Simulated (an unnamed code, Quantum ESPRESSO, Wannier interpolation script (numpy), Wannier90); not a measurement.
# Berry curvature and Hall response of FeNi, part 2 of 3

Wanted: a Wannier model of FeNi with spin–orbit coupling, checked against the run, and its Hall response.

unnamed code; PBE, plane waves, spinors with spin–orbit coupling; Wannier interpolation.

So far. Step 2 (SCF on spinors): The run ends ferromagnetic, in the typed pattern. Step 3 (Overlaps and projections): The run wrote the overlaps, projections and energies for the next step.

## 4. Berry-phase sums

Level of this step: Wannier interpolation of PBE plane-wave DFT on spinors with spin-orbit coupling, norm-conserving fully relativistic potentials; rigid bands, intrinsic parts; majority spin along the axis (Wannier interpolation script (numpy)).

Now the model is summed over the zone. Several meshes show the convergence; the finer ones use the symmetry of the state to skip equivalent points.

A script picks the subspace from the projections, lowers the spread by a short descent, and takes spin and orbital operators from the orthonormalised projections. Pairs of states closer than 0.02 eV are damped in the spin and orbital sums (the key broadening serves the optics alone). Meshes are rounded to multiples of the Wannier mesh, and the results are averaged over the point group, which imposes its zeros and equalities. The tops of the windows are set anew from the energies on the Wannier mesh. The key l_leaves_out drops the listed p shells from the orbital operator. Vectors are given as (σ_yz, σ_zx, σ_xy). The axis is that of the majority spin, which the programs print as a positive magnetization (up less down electrons); the magnetic moment of electrons points against their spin, so papers that count along it give the other sign.

Contents of berry.in:

```
seed = w
model = projections
fermi_energy = 18.59659
temperature = 300
threads = 2
electrons = 18
moments = -0.000 -0.000 2.581  -0.000 0.000 0.678
meshes = 18 18 12  36 36 24  54 54 36
reduce_mesh = true
outer_window = 9.47 65.64
frozen_window = 9.47 21.60
subspace_iterations = 15
spread_steps = 150
start = atomic
l_leaves_out = 2 5  # p shells of the metals
broadening = 0.05
plane = -0.0 -0.5 -0.5  0 1 0  0 0 1
plane_points = 61
node_window = 0.2
node_mesh = 14
tight_binding_limit = true
bands_file = bands.tsv
path = 0 0 0  -0.5 0.5 0  -0.38150961 0.61849039 0  0.38150961 0.38150961 0  0 0 0  0 0 0.5
check_window = 1.5
```

The run is started by

```bash
$ python berry.py berry.in
```

What it wrote:

```text
Wannier interpolation of Berry-phase quantities

 bands 88, functions 36, k-points 144 (6 6 4), neighbours 8
 states in the outer window: 54 to 71; frozen: 20 to 24
 subspace: Omega_I = 20.0576 A^2 after 15 iterations; least singular value of the projections 7.67e-02; spread descent 45 steps; share on the trial orbitals 0.9909
 total spread 32.5839 A^2
   n      centre (A)                     spread (A^2)
   1    0.0000    0.0000    0.0000     1.3414
   2    0.0000    0.0000    0.0000     1.3646
   3    0.0000    0.0000    0.0000     1.5415
   4    0.0000    0.0000    0.0000     1.5888
   5    0.0000    0.0000    0.0000     1.5456
   6    0.0000    0.0000    0.0000     1.5980
[...]
sums are averaged over 8 operations of the point group (4 with time reversal)
 Fermi level of the model for 18 electrons at 300 K: 18.5739 eV (-23 meV from the typed one)

 bands on the path within 1.5 eV of the Fermi level: miss against the run's own, r.m.s. 5.5 meV, largest 50 meV (1442 levels)
 model ready after 21 s

 anomalous Hall conductivity at the Fermi level (S/cm)
   mesh            T = 0: yz          zx          xy    |  T: yz          zx          xy       seconds   points summed
   18   18   12          0.0         0.0      -517.2  |         0.0         0.0      -477.9       5.2      3888
   36   36   24          0.0         0.0      -721.8  |         0.0         0.0      -680.2       9.5      7488
   54   54   36          0.0         0.0      -745.2  |         0.0         0.0      -636.1      23.6     18000
 mesh 18 18 12: spin Hall z:xy x:yz y:zx      47.8     486.1     350.9; orbital    1041.8    1717.1    1445.0; Nernst   0.000   0.000   0.851
 mesh 36 36 24: spin Hall z:xy x:yz y:zx      -7.8     334.6     360.5; orbital    1062.7    1704.5    1362.9; Nernst   0.000   0.000   0.171
 mesh 54 54 36: spin Hall z:xy x:yz y:zx     -27.4     602.5     194.8; orbital    1058.3    1685.2    1409.3; Nernst   0.000   0.000   1.078
 without the off-diagonal position elements, mesh 36 36 24, at T:         0.0         0.0      -676.6
 largest part removed by the averaging on the shifted mesh 18 18 12 (noise of model and mesh): ahc 46, shc 252, ohc 144

 at the Fermi level, T = 300 K: states below 17.997, density of states 1.884 /eV a cell
 anomalous Nernst conductivity yz zx xy (A/(m K)):     0.000     0.000     1.078
 plasma energies xx yy zz (eV):    6.441    6.670    5.777
 spin moment of the model (muB):    0.000    0.000    3.329
 orbital moment about the atoms (muB):   0.0000   0.0000   0.0997
 spin Hall conductivity ((hbar/e) S/cm); rows current, columns field
   x         0.0        0.0        0.0
             0.0        0.0      602.5
             0.0      -65.1        0.0
   y         0.0        0.0    -1071.7
             0.0        0.0        0.0
           194.8        0.0        0.0
   z         0.0      -27.4        0.0
            48.5        0.0        0.0
             0.0        0.0        0.0
 orbital (atom-centred) Hall conductivity ((hbar/e) S/cm); rows current, columns field
   x         0.0        0.0        0.0
             0.0        0.0     1685.2
             0.0    -1256.4        0.0
   y         0.0        0.0    -1635.8
             0.0        0.0        0.0
          1409.3        0.0        0.0
   z         0.0     1058.3        0.0
         -1335.4        0.0        0.0
             0.0        0.0        0.0
[...]
curvature map on 61 x 61 points: largest |Omega| x y z (A^2)      385.1      391.7      736.0

 touching points of neighbouring bands within 0.2 eV: 39 found (15 s; the search isn't exhaustive)
    k (fractional)              lower band  E-EF (eV)  Chern number
  -0.4933   0.0106   0.5000       19       0.050 line or unresolved
   0.0106  -0.4933   0.5000       19       0.050 line or unresolved
  -0.3456  -0.2055   0.0000       18       0.124 line or unresolved
  -0.2055  -0.3456   0.0000       18       0.124 line or unresolved
   0.0125   0.0125  -0.0741       20       0.109 line or unresolved
  -0.2965  -0.2634   0.0000       18       0.101 line or unresolved
  -0.0125  -0.0125   0.0741       20       0.109 line or unresolved
   0.3623   0.1606   0.0000       18      -0.063 line or unresolved
   0.1606   0.3623   0.0000       18      -0.063 line or unresolved
   0.0634  -0.4062   0.0000       18      -0.179 line or unresolved
  -0.4062   0.0634   0.0000       18      -0.179 line or unresolved
  -0.2555  -0.3058   0.0000       18       0.128 line or unresolved
  -0.3254   0.4261   0.0000       16      -0.087 line or unresolved
   0.4261  -0.3254   0.0000       16      -0.087 line or unresolved
  -0.4110   0.0817   0.0000       18      -0.108 line or unresolved
   0.0817  -0.4110   0.0000       18      -0.108 line or unresolved
   0.2228  -0.4829  -0.5000       17       0.124 line or unresolved
  -0.4829   0.2228   0.5000       17       0.124 line or unresolved
  -0.0488   0.4724   0.5000       18       0.114 line or unresolved
   0.4724  -0.0488   0.5000       18       0.114 line or unresolved
   0.1696   0.1479   0.5000       19      -0.158 line or unresolved
  -0.2223   0.2223   0.3739       20       0.178       +1
   0.2223  -0.2223   0.3739       20       0.178       +1
   0.4517  -0.2158  -0.5000       17       0.015 line or unresolved
  -0.2158   0.4517  -0.5000       17       0.015 line or unresolved
  -0.4842   0.0213   0.5000       17      -0.045 line or unresolved
   0.0213  -0.4842   0.5000       17      -0.045 line or unresolved
   0.0125   0.0125   0.0741       20       0.109 line or unresolved
   0.5000  -0.5000   0.2506       15      -0.188 line or unresolved
  -0.1248  -0.0092   0.0000       19      -0.164 line or unresolved
  -0.0092  -0.1248   0.0000       19      -0.164 line or unresolved
  -0.1204   0.3775   0.0000       18      -0.089 line or unresolved
   0.3775  -0.1204   0.0000       18      -0.089 line or unresolved
  -0.2053  -0.1145  -0.5000       19      -0.162 line or unresolved
  -0.1145  -0.2053  -0.5000       19      -0.162 line or unresolved
  -0.2266   0.0902   0.0000       19       0.155 line or unresolved
   0.0902  -0.2266   0.0000       19       0.155 line or unresolved
  -0.0038   0.1458   0.0000       19      -0.137 line or unresolved
   0.1458  -0.0038   0.0000       19      -0.137 line or unresolved

 done after 86 s
```

Elapsed: 87 s, on 2 threads of Arm Neoverse V2, shared host; peak memory 0.72 GiB; 2.2 min of CPU time.

Counting electrons on the dense mesh moves the Fermi energy by -23 meV from the typed one; the mesh and smearing of the self-consistent run and the miss of the model all enter. All sums of the script use the moved value.

The model follows the run's bands within 1.5 eV of the Fermi energy to 5.5 meV r.m.s. and 50 meV at worst, inside the 50 and 400 meV that were set as limits.

Wannier model against the run's bands. The electronic bands at the labelled points (eV, zero at the Fermi level of the self-consistent run; # counts the bands kept):

| point | #14 | #15 | #16 | #17 | #18 | #19 | #20 | #21 |
| --- | --- | --- | --- | --- | --- | --- | --- | --- |
| Γ | -1.23 | -1.15 | -0.94 | -0.52 | -0.36 | -0.22 | 0.17 | 0.18 |
| 0.47 of the way | -1.60 | -1.46 | -1.44 | -0.45 | 0.07 | 0.29 | 0.59 | 0.61 |
| Y | -0.19 | 0.13 | 0.16 | 0.33 | 0.38 | 0.89 | 1.46 | 1.54 |
| 0.47 of the way | -0.67 | -0.62 | 0.35 | 0.83 | 0.90 | 1.23 | 1.41 | 1.48 |
| C0 | -1.22 | -0.92 | 0.37 | 0.55 | 0.60 | 0.94 | 1.26 | 3.26 |
| 0.47 of the way | -1.41 | -1.34 | -1.14 | -0.72 | -0.39 | 1.28 | 1.41 | 1.74 |
| Σ0 | -1.22 | -0.92 | 0.37 | 0.55 | 0.60 | 0.94 | 1.26 | 3.26 |
| 0.53 of the way | -1.25 | -1.21 | -1.08 | -0.88 | -0.87 | -0.56 | -0.09 | 1.35 |
| Γ | -1.23 | -1.15 | -0.94 | -0.52 | -0.36 | -0.22 | 0.17 | 0.18 |
| 0.47 of the way | -1.29 | -1.23 | -1.23 | -1.06 | -0.92 | -0.70 | -0.53 | -0.16 |
| Z | -1.60 | -1.39 | -1.28 | -1.24 | -0.93 | -0.70 | -0.69 | -0.53 |

The same for DFT:

| point | #14 | #15 | #16 | #17 | #18 | #19 | #20 | #21 |
| --- | --- | --- | --- | --- | --- | --- | --- | --- |
| Γ | -1.23 | -1.15 | -0.94 | -0.52 | -0.36 | -0.22 | 0.17 | 0.18 |
| Y | -0.19 | 0.13 | 0.16 | 0.33 | 0.38 | 0.89 | 1.46 | 1.54 |
| C0 | -1.22 | -0.92 | 0.36 | 0.54 | 0.60 | 0.94 | 1.26 | 3.20 |
| Σ0 | -1.22 | -0.92 | 0.36 | 0.54 | 0.60 | 0.94 | 1.26 | 3.20 |
| Γ | -1.23 | -1.15 | -0.94 | -0.52 | -0.36 | -0.22 | 0.17 | 0.18 |
| Z | -1.60 | -1.39 | -1.28 | -1.24 | -0.93 | -0.70 | -0.69 | -0.53 |

On the meshes from coarse to fine the Hall conductivity along the spin axis at 300 K reads -478, -680 and -636 S/cm. The last step changes it by about 7 %.

On the meshes from coarse to fine the spin Hall component z:xy at 300 K reads 48, -8 and -27 (hbar/e) S/cm. The value is small, and the last step changes it by about 20.

T = 300 K, mesh [54, 54, 36]. The anomalous Hall conductivity, xy by shift of the Fermi energy, zero at the neutral filling:

| shift of the Fermi energy (eV) | anomalous Hall conductivity, xy (S/cm) |
| --- | --- |
| -1.50 | -742 |
| -1.40 | -630 |
| -1.30 | -1341 |
| -1.20 | -1418 |
| -1.10 | -396 |
| -1.00 | -493 |
| -0.90 | -694 |
| -0.80 | -981 |
| -0.65 | -1077 |
| -0.55 | -875 |
| -0.45 | -912 |
| -0.35 | -716 |
| -0.25 | -588 |
| -0.15 | -234 |
| -0.05 | -474 |
| 0.00 | -636 |
| 0.05 | -626 |
| 0.15 | -674 |
| 0.25 | -444 |
| 0.35 | -258 |
| 0.45 | -166 |
| 0.55 | -112 |
| 0.65 | 80.9 |
| 0.80 | 66.3 |
| 0.90 | -110 |
| 1.00 | 32 |
| 1.10 | -98.1 |
| 1.20 | -124 |
| 1.30 | -258 |
| 1.40 | -82 |
| 1.50 | 121 |

T = 300 K, mesh [54, 54, 36]. The spin Hall conductivity, z:xy by shift of the Fermi energy, zero at the neutral filling:

| shift of the Fermi energy (eV) | spin Hall conductivity, z:xy ((hbar/e) S/cm) |
| --- | --- |
| -1.50 | -426 |
| -1.40 | 11.9 |
| -1.30 | 496 |
| -1.20 | 582 |
| -1.10 | 373 |
| -1.00 | 173 |
| -0.90 | 127 |
| -0.80 | 188 |
| -0.65 | 453 |
| -0.55 | 448 |
| -0.45 | 399 |
| -0.35 | 219 |
| -0.25 | 149 |
| -0.15 | 65.7 |
| -0.05 | 14.7 |
| 0.00 | -27.4 |
| 0.05 | -16.6 |
| 0.15 | -56.7 |
| 0.25 | 2 |
| 0.35 | 37.9 |
| 0.45 | 69.5 |
| 0.55 | 79.7 |
| 0.65 | 115 |
| 0.80 | 126 |
| 0.90 | 77 |
| 1.00 | 98.8 |
| 1.10 | 42.1 |
| 1.20 | 6.2 |
| 1.30 | -36.5 |
| 1.40 | -11.5 |
| 1.50 | 71 |

The orbital current is built from atom-centred L of d and f shells and p of p-block atoms; its size, and at times its sign, hang on that choice and on the model.

T = 300 K, mesh [54, 54, 36]. Table of orbital Hall conductivity, z:xy by shift of the Fermi energy, zero at the neutral filling:

| shift of the Fermi energy (eV) | orbital Hall conductivity, z:xy ((hbar/e) S/cm) |
| --- | --- |
| -1.50 | 3378 |
| -1.35 | 4218 |
| -1.20 | 3216 |
| -1.05 | 2526 |
| -0.95 | 2398 |
| -0.80 | 2293 |
| -0.65 | 2070 |
| -0.50 | 1387 |
| -0.35 | 229 |
| -0.20 | 843 |
| -0.05 | 1078 |
| 0.00 | 1058 |
| 0.05 | 1038 |
| 0.20 | 600 |
| 0.35 | 20.7 |
| 0.50 | 1503 |
| 0.65 | 1870 |
| 0.80 | 2301 |
| 0.95 | 2172 |
| 1.05 | 2072 |
| 1.20 | 1981 |
| 1.35 | 1847 |
| 1.50 | 1355 |

Sign(Ω) log10(1 + |Ω|/Å²), Ω along z of the filled states over k along [0.0, 1.0, 0.0] and k along [0.0, 0.0, 1.0].

Ten even steps from '_' (-0.67) to '@' (0.67), each cell a mean:
```
**++++++==============--============--==============++++++**
**++++++++++++========--============--========++++++++++++**
##**++++++++++++======--++========++--======++++++++++++**##
##**++++++++++++++======++++====++++======++++++++++++++**##
**##++++++++++++++++++++++++++++++++++++++++++++++++++++##**
****++++++++++++++++++**++++++++++++**++++++++++++++++++****
****++++++++++++++++++****++++++++****++++++++++++++++++****
++**++==++++++++++++****##@@++++@@##****++++++++++++==++**++
++++++====++++++++++++**####****####**++++++++++++====++++++
++++++====++++++++++++++**++::::++**++++++++++++++====++++++
++++++====++++++++++++++++==____==++++++++++++++++====++++++
++++++====++++++++++++++++==____==++++++++++++++++====++++++
++++++====++++++++++++++**++::::++**++++++++++++++====++++++
++++++====++++++++++++**####****####**++++++++++++====++++++
++**++==++++++++++++****##@@++++@@##****++++++++++++==++**++
****++++++++++++++++++****++++++++****++++++++++++++++++****
****++++++++++++++++++**++++++++++++**++++++++++++++++++****
**##++++++++++++++++++++++++++++++++++++++++++++++++++++##**
##**++++++++++++++======++++====++++======++++++++++++++**##
##**++++++++++++======--++========++--======++++++++++++**##
**++++++++++++========--============--========++++++++++++**
**++++++==============--============--==============++++++**
```
Columns: k along [0.0, 1.0, 0.0] from -0.5 to 0.5; rows upwards: k along [0.0, 0.0, 1.0] from -0.5 to 0.5.

Touching points found near the Fermi energy:

| k1 | k2 | k3 | lower band of the model | E - EF (eV) | Chern number (0: line or unresolved) |
| --- | --- | --- | --- | --- | --- |
| -0.4933 | 0.0106 | 0.5 | 19 | 0.05 | 0 |
| 0.0106 | -0.4933 | 0.5 | 19 | 0.05 | 0 |
| -0.3456 | -0.2055 | 0 | 18 | 0.124 | 0 |
| -0.2055 | -0.3456 | 0 | 18 | 0.124 | 0 |
| 0.0125 | 0.0125 | -0.0741 | 20 | 0.109 | 0 |
| -0.2965 | -0.2634 | 0 | 18 | 0.101 | 0 |
| -0.0125 | -0.0125 | 0.0741 | 20 | 0.109 | 0 |
| 0.3623 | 0.1606 | 0 | 18 | -0.063 | 0 |
| 0.1606 | 0.3623 | 0 | 18 | -0.063 | 0 |
| 0.0634 | -0.4062 | 0 | 18 | -0.179 | 0 |
| -0.4062 | 0.0634 | 0 | 18 | -0.179 | 0 |
| -0.2555 | -0.3058 | 0 | 18 | 0.128 | 0 |
| -0.3254 | 0.4261 | 0 | 16 | -0.087 | 0 |
| 0.4261 | -0.3254 | 0 | 16 | -0.087 | 0 |
| -0.411 | 0.0817 | 0 | 18 | -0.108 | 0 |
| 0.0817 | -0.411 | 0 | 18 | -0.108 | 0 |
| 0.2228 | -0.4829 | -0.5 | 17 | 0.124 | 0 |
| -0.4829 | 0.2228 | 0.5 | 17 | 0.124 | 0 |
| -0.0488 | 0.4724 | 0.5 | 18 | 0.114 | 0 |
| 0.4724 | -0.0488 | 0.5 | 18 | 0.114 | 0 |
| 0.1696 | 0.1479 | 0.5 | 19 | -0.158 | 0 |
| -0.2223 | 0.2223 | 0.3739 | 20 | 0.178 | 1 |
| 0.2223 | -0.2223 | 0.3739 | 20 | 0.178 | 1 |
| 0.4517 | -0.2158 | -0.5 | 17 | 0.015 | 0 |
| -0.2158 | 0.4517 | -0.5 | 17 | 0.015 | 0 |
| -0.4842 | 0.0213 | 0.5 | 17 | -0.045 | 0 |
| 0.0213 | -0.4842 | 0.5 | 17 | -0.045 | 0 |
| 0.0125 | 0.0125 | 0.0741 | 20 | 0.109 | 0 |
| 0.5 | -0.5 | 0.2506 | 15 | -0.188 | 0 |
| -0.1248 | -0.0092 | 0 | 19 | -0.164 | 0 |
| -0.0092 | -0.1248 | 0 | 19 | -0.164 | 0 |
| -0.1204 | 0.3775 | 0 | 18 | -0.089 | 0 |
| 0.3775 | -0.1204 | 0 | 18 | -0.089 | 0 |
| -0.2053 | -0.1145 | -0.5 | 19 | -0.162 | 0 |
| -0.1145 | -0.2053 | -0.5 | 19 | -0.162 | 0 |
| -0.2266 | 0.0902 | 0 | 19 | 0.155 | 0 |
| 0.0902 | -0.2266 | 0 | 19 | 0.155 | 0 |
| -0.0038 | 0.1458 | 0 | 19 | -0.137 | 0 |
| 0.1458 | -0.0038 | 0 | 19 | -0.137 | 0 |

(Part 2 of 3 ends here.)

[Logs and program files are shortened in this print: banners, set-up blocks, solver, clock and traceback lines can be left out without a mark of their own.]

[Logs are printed without paths, hosts, clocks, repeated set-up lines and the standing remarks that a program may print on its own settings, such as how far it seeks lower states.]

[Hosts, paths, dates, database ids (printed as entryN), source tags and the programs' standing remarks are cut or masked in the printed files.]

[Where a cell is said to come from a database of computed structures, the database is the Materials Project.]

[Lattice constants of own cells that a recipe calls measured were typed without a cited source.]

[This study's Quantum ESPRESSO runs used version 7.5.]
